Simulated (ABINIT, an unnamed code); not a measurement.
# Selenium (P3_121, 3 atoms a cell): one start, several treatments of the self-energy, part 2 of 2

How much does the gap of Selenium (P3_121, 3 atoms a cell) depend on the approximation to the self-energy?

ABINIT 10.8.3; PBE and many-body steps on it, plane waves. Known limits of the many-body steps: not at the basis limit; no spin-orbit coupling; coarse k mesh.

So far. Step 4 (G0W0, Godby-Needs plasmon pole): The gap on the mesh goes from 1.26 eV to 1.93 eV, a correction of +0.67 eV. Step 5 (G0W0, Hybertsen-Louie plasmon pole): Against G0W0 in ABINIT (3×3×4 mesh, 135 bands, screening to 141.5 eV, Godby-Needs plasmon pole), the gap moves by +0.098 eV.

## Step 6: G0W0, Engel-Farid plasmon pole

Level of this step: G0W0 on PBE, plane waves, norm-conserving pseudopotentials (ABINIT).

The input, run.abi:

```
acell 3*1.0 Angstrom
rprim 
  4.366199999998 0.000000000000 0.000000000000
  -2.183099999999 3.781240118002 0.000000000000
  0.000000000000 0.000000000000 4.953600000000
ntypat 1
znucl 34
natom 3
typat 1 1 1
xred 
  0.225400000000 0.000000000000 0.333333333333
  0.000000000000 0.225400000000 0.666666666667
  0.774600000000 0.774600000000 -0.000000000000
pp_dirpath "pseudos"
pseudos "Se.upf"
ecut 48
ngkpt 3 3 4
nshiftk 1
shiftk 0 0 0
kptopt 1
chksymbreak 0
istwfk *1
occopt 1
irdwfk 1
optdriver 4
nband 135
gwcalctyp 0
ecutsigx 48
symsigma 1
nkptgw 2
kptgw 
  0.3333333333 0.3333333333 0.5000000000
  0.0000000000 0.0000000000 0.0000000000
bdgw 
  35 39
  34 38
ecuteps 5.2
irdscr 1
ppmodel 4
indata_prefix "in"
outdata_prefix "out"
tmpdata_prefix "tmp"
```

Run with:

```
$ OMP_NUM_THREADS=1 mpirun -n 8 abinit run.abi > log
```

Numbers of over 12 decimals in the logs are rounded to 6 here.

Output:

```text
.Version 10.8.3 of ABINIT. v10.8.2 released Aug 2026.

 Symmetries : space group P3_1 2 1 (#152); Bravais hP (primitive hexag.)
[... echo of the input left out ...]
== DATASET  1 ==================================================================
-   mpi_nproc: 8, omp_nthreads: 1 (-1 if OMP is not activated)

--- !DatasetInfo
iteration_state: {dtset: 1, }
dimensions: {natom: 3, nkpt: 10, mband: 135, nsppol: 1, nspinor: 1, nspden: 1, mpw: 8799, }
cutoff_energies: {ecut:  48.0, pawecutdg:  -1.0, }
[...]
Band     E0 <VxcDFT>   SigX SigC(E0)      Z dSigC/dE  Sig(E)    E-E0       E
[...]
37   6.177 -14.128  -9.811  -3.743   0.792  -0.263 -13.674   0.454   6.632
       38   6.177 -14.128  -9.811  -3.743   0.792  -0.263 -13.674   0.454   6.632

== END DATASET(S) ==============================================================
================================================================================

 -outvars: echo values of variables after computation  --------
           etotal      0.0000000000E+00
            nband         135
             nkpt          10
          spgroup         152
 [... the other variables as echoed above ...]

 Calculation completed.
```

Numbers from this step:

```
G0W0 gap on the points computed              : 1.968 eV
starting gap on the mesh                     : 1.261 eV
k of the valence top                         : 0.3333, 0.3333, 0.5
k of the conduction bottom                   : 0.3333, 0.3333, 0.5
least direct G0W0 gap on the computed points : 1.968 eV
```

Against G0W0 in ABINIT (3×3×4 mesh, 135 bands, screening to 141.5 eV, Godby-Needs plasmon pole), the gap moves by +0.039 eV.

## Step 7: One-shot Hartree-Fock

This step: one-shot Hartree-Fock on PBE, plane waves, norm-conserving pseudopotentials.

run.abi, as its differences from that of step 6:

```diff
@@ -25,4 +25,4 @@
 optdriver 4
-nband 135
-gwcalctyp 0
+nband 40
+gwcalctyp 5
 ecutsigx 48
@@ -36,5 +36,4 @@
   34 38
-ecuteps 5.2
-irdscr 1
-ppmodel 4
+ixc_sigma 40
+fftgw 31
 indata_prefix "in"
```

Output:

```text
.Version 10.8.3 of ABINIT. v10.8.2 released Aug 2026.

 Symmetries : space group P3_1 2 1 (#152); Bravais hP (primitive hexag.)
[... echo of the input left out ...]
== DATASET  1 ==================================================================
-   mpi_nproc: 8, omp_nthreads: 1 (-1 if OMP is not activated)

--- !DatasetInfo
iteration_state: {dtset: 1, }
dimensions: {natom: 3, nkpt: 10, mband: 40, nsppol: 1, nspinor: 1, nspden: 1, mpw: 8799, }
cutoff_energies: {ecut:  48.0, pawecutdg:  -1.0, }
[...]
Band     E0 <VxcDFT>   SigX SigC(E0)      Z dSigC/dE  Sig(E)    E-E0       E
[...]
37   6.177 -14.128  -9.811   0.000   1.000   0.000  -9.811   4.317  10.494
       38   6.177 -14.128  -9.811   0.000   1.000   0.000  -9.811   4.317  10.494

== END DATASET(S) ==============================================================
================================================================================

 -outvars: echo values of variables after computation  --------
           etotal      0.0000000000E+00
            nband          40
             nkpt          10
          spgroup         152
 [... the other variables as echoed above ...]

 Calculation completed.
```

Numbers from this step:

| Item | Value |
| --- | --- |
| quasiparticle gap on the points computed | 6.823 eV |
| starting gap on the mesh | 1.261 eV |
| k of the valence top | 0.3333, 0.3333, 0.5 |
| k of the conduction bottom | 0.3333, 0.3333, 0.5 |
| least direct quasiparticle gap on the computed points | 6.823 eV |

Against G0W0 in ABINIT (3×3×4 mesh, 135 bands, screening to 141.5 eV, Godby-Needs plasmon pole), the gap moves by +4.894 eV.

## Step 8: Side by side

```csv
run,mesh,bands,screening cutoff (eV),DFT gap (eV),gap on the mesh (eV),direct (eV),ε∞ used
"G0W0, Godby-Needs plasmon pole",3×3×4,135,141.5,1.261,1.929,1.929,12.38
"G0W0, Hybertsen-Louie plasmon pole",3×3×4,135,141.5,1.261,2.027,2.027,12.38
"G0W0, Engel-Farid plasmon pole",3×3×4,135,141.5,1.261,1.968,1.968,12.38
one-shot Hartree-Fock,3×3×4,-,-,1.261,6.823,6.823,-
```

## Step 9: Results

```json
{
 "G0W0, Godby-Needs plasmon pole": "1.929 eV",
 "G0W0, Hybertsen-Louie plasmon pole": "2.027 eV",
 "G0W0, Engel-Farid plasmon pole": "1.968 eV",
 "one-shot Hartree-Fock": "6.823 eV",
 "known limits": "not at the basis limit; no spin-orbit coupling; coarse k mesh"
}
```

**Reading.** G0W0, Hybertsen-Louie plasmon pole: +0.098 eV against G0W0, Godby-Needs plasmon pole. G0W0, Engel-Farid plasmon pole: +0.039 eV against G0W0, Godby-Needs plasmon pole. One-shot Hartree-Fock: +4.894 eV against G0W0, Godby-Needs plasmon pole. Bare exchange alone opens the gap to 6.82 eV; against G0W0, correlation takes back 4.89 eV. Against experiment, by G0W0, Godby-Needs plasmon pole: the gap of 1.93 eV lies +0.25 eV from the measured 1.68 eV (electronic, 78 K, 2023); the gap of 1.93 eV lies −0.02 eV from the measured 1.95 ± 0.04 eV (optical, 2017). An exciton line or allowed optical edge lies below the quasiparticle gap by the binding energy; a forbidden edge can push the onset above it. These are gaps on the mesh, at modest bands and cutoff. The calculation has static nuclei and no excitons; a measured gap holds zero-point and thermal motion, which mostly lowers it. Bands and cutoff are finite, so the gap is not at the basis limit. The miss can reach some tenths of an eV and take either sign; the mesh is an error of its own. In the G0W0 runs levels were corrected at 2 k points alone, so a gap called «on the mesh» is the least over those, and an edge elsewhere would be missed. A denser mesh or path gives a starting gap of 1.03 eV: the GW mesh misses a band edge, so its gaps are not the fundamental one. The 3×3×4 mesh is coarse for this cell, which bears on the long-range parts of exchange and screening. The many-body steps are scalar-relativistic: spin-orbit coupling is not in them.

[Paths, hosts, dates, memory and timing lines, banners, echoed tables and standing remarks are left out of the program output.]

[Logs are printed without paths, hosts, clocks, repeated set-up lines and the standing remarks that a program may print on its own settings, such as how far it seeks lower states.]

[Runs of the session that timed out or met a known fault of the program may be left out.]

[Hosts, paths, dates, database ids (printed as entryN), source tags and the programs' standing remarks are cut or masked in the printed files.]

[G0W0 gaps are taken among the corrected bands and points alone; a level outside them can change the order at an edge.]

[Where the unnamed code stands beside ABINIT at settings called matched, ABINIT's density can come from a denser mesh and the files from another edition; pairs whose starting gaps differed by over 0.03 eV were left out, so agreement reads better than it is.]
